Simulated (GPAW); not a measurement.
Two runs on HgS (Cinnabar).

Symmetry: P3_221, No. 154, trigonal system. Conventional cell: a = 4.145 Å, b = 4.145 Å, c = 9.496 Å, α = 90.00°, β = 90.00°, γ = 120.00°. Nearest to Hg lie 2 S at 2.37 Å. S has 2 Hg at 2.37 Å nearest. Farther neighbours and most contacts between anions are not listed.

```
Hg S
1.0
     4.14500    0.00000    0.00000
    -2.07250    3.58968    0.00000
     0.00000    0.00000    9.49600
Hg S
3 3
Direct
  0.71980 0.00000 0.66667
  0.00000 0.71980 0.33333
  0.28020 0.28020 0.00000
  0.48890 0.00000 0.16667
  0.00000 0.48890 0.83333
  0.51110 0.51110 0.50000
```

The cell and positions come from the Crystallography Open Database and are kept as given unless a step says otherwise. Spin-orbit coupling is left out unless a run names it.

The first (GPAW, G0W0 on PBE, PAW, 3×3×2 mesh, 149 bands, screening to 60 eV, Godby-Needs plasmon pole) moved the gap on the mesh from 1.47 eV to 2.32 eV.

**Question.** What gap does the second give (GPAW, one-shot HSE06 on PBE, PAW, 3×3×2 mesh, static)?

2.28 eV, that is −0.03 eV from the first. A hybrid holds a fixed share of exchange, and no screening is computed.

The 3×3×2 mesh is coarse for this cell, which bears on the long-range parts of exchange and screening.

Wall times in the study that this comes from, which may hold more runs than are used here (GPAW, HgS, 6 atoms, cutoff 450 eV), all on 4 MPI ranks of Intel Xeon Platinum 8375C at 2.90GHz (Ice Lake), shared host:

| run | level | k-mesh | bands | screening cutoff | frequencies | wall time |
| --- | --- | --- | --- | --- | --- | --- |
| SCF | PBE | 6×6×4 | – | – | – | 35 s |
| states at fixed density | PBE | 3×3×2 | 330 | – | – | 45 s |
| G0W0 | PBE | 3×3×2 | 149 | 60 eV | plasmon pole | 45 s |
| hybrid levels | HSE06 on PBE | 3×3×2 | – | – | – | 5.2 s |

Each time is that of one step. Some steps read the files of earlier runs, which need not all be listed here.

[Paths, hosts, dates, memory and timing lines, banners, echoed tables and standing remarks are left out of the program output.]

[Logs are printed without paths, hosts, clocks, repeated set-up lines and the standing remarks that a program may print on its own settings, such as how far it seeks lower states.]

[Runs of the session that timed out or met a known fault of the program may be left out.]

[Hosts, paths, dates, database ids (printed as entryN), source tags and the programs' standing remarks are cut or masked in the printed files.]
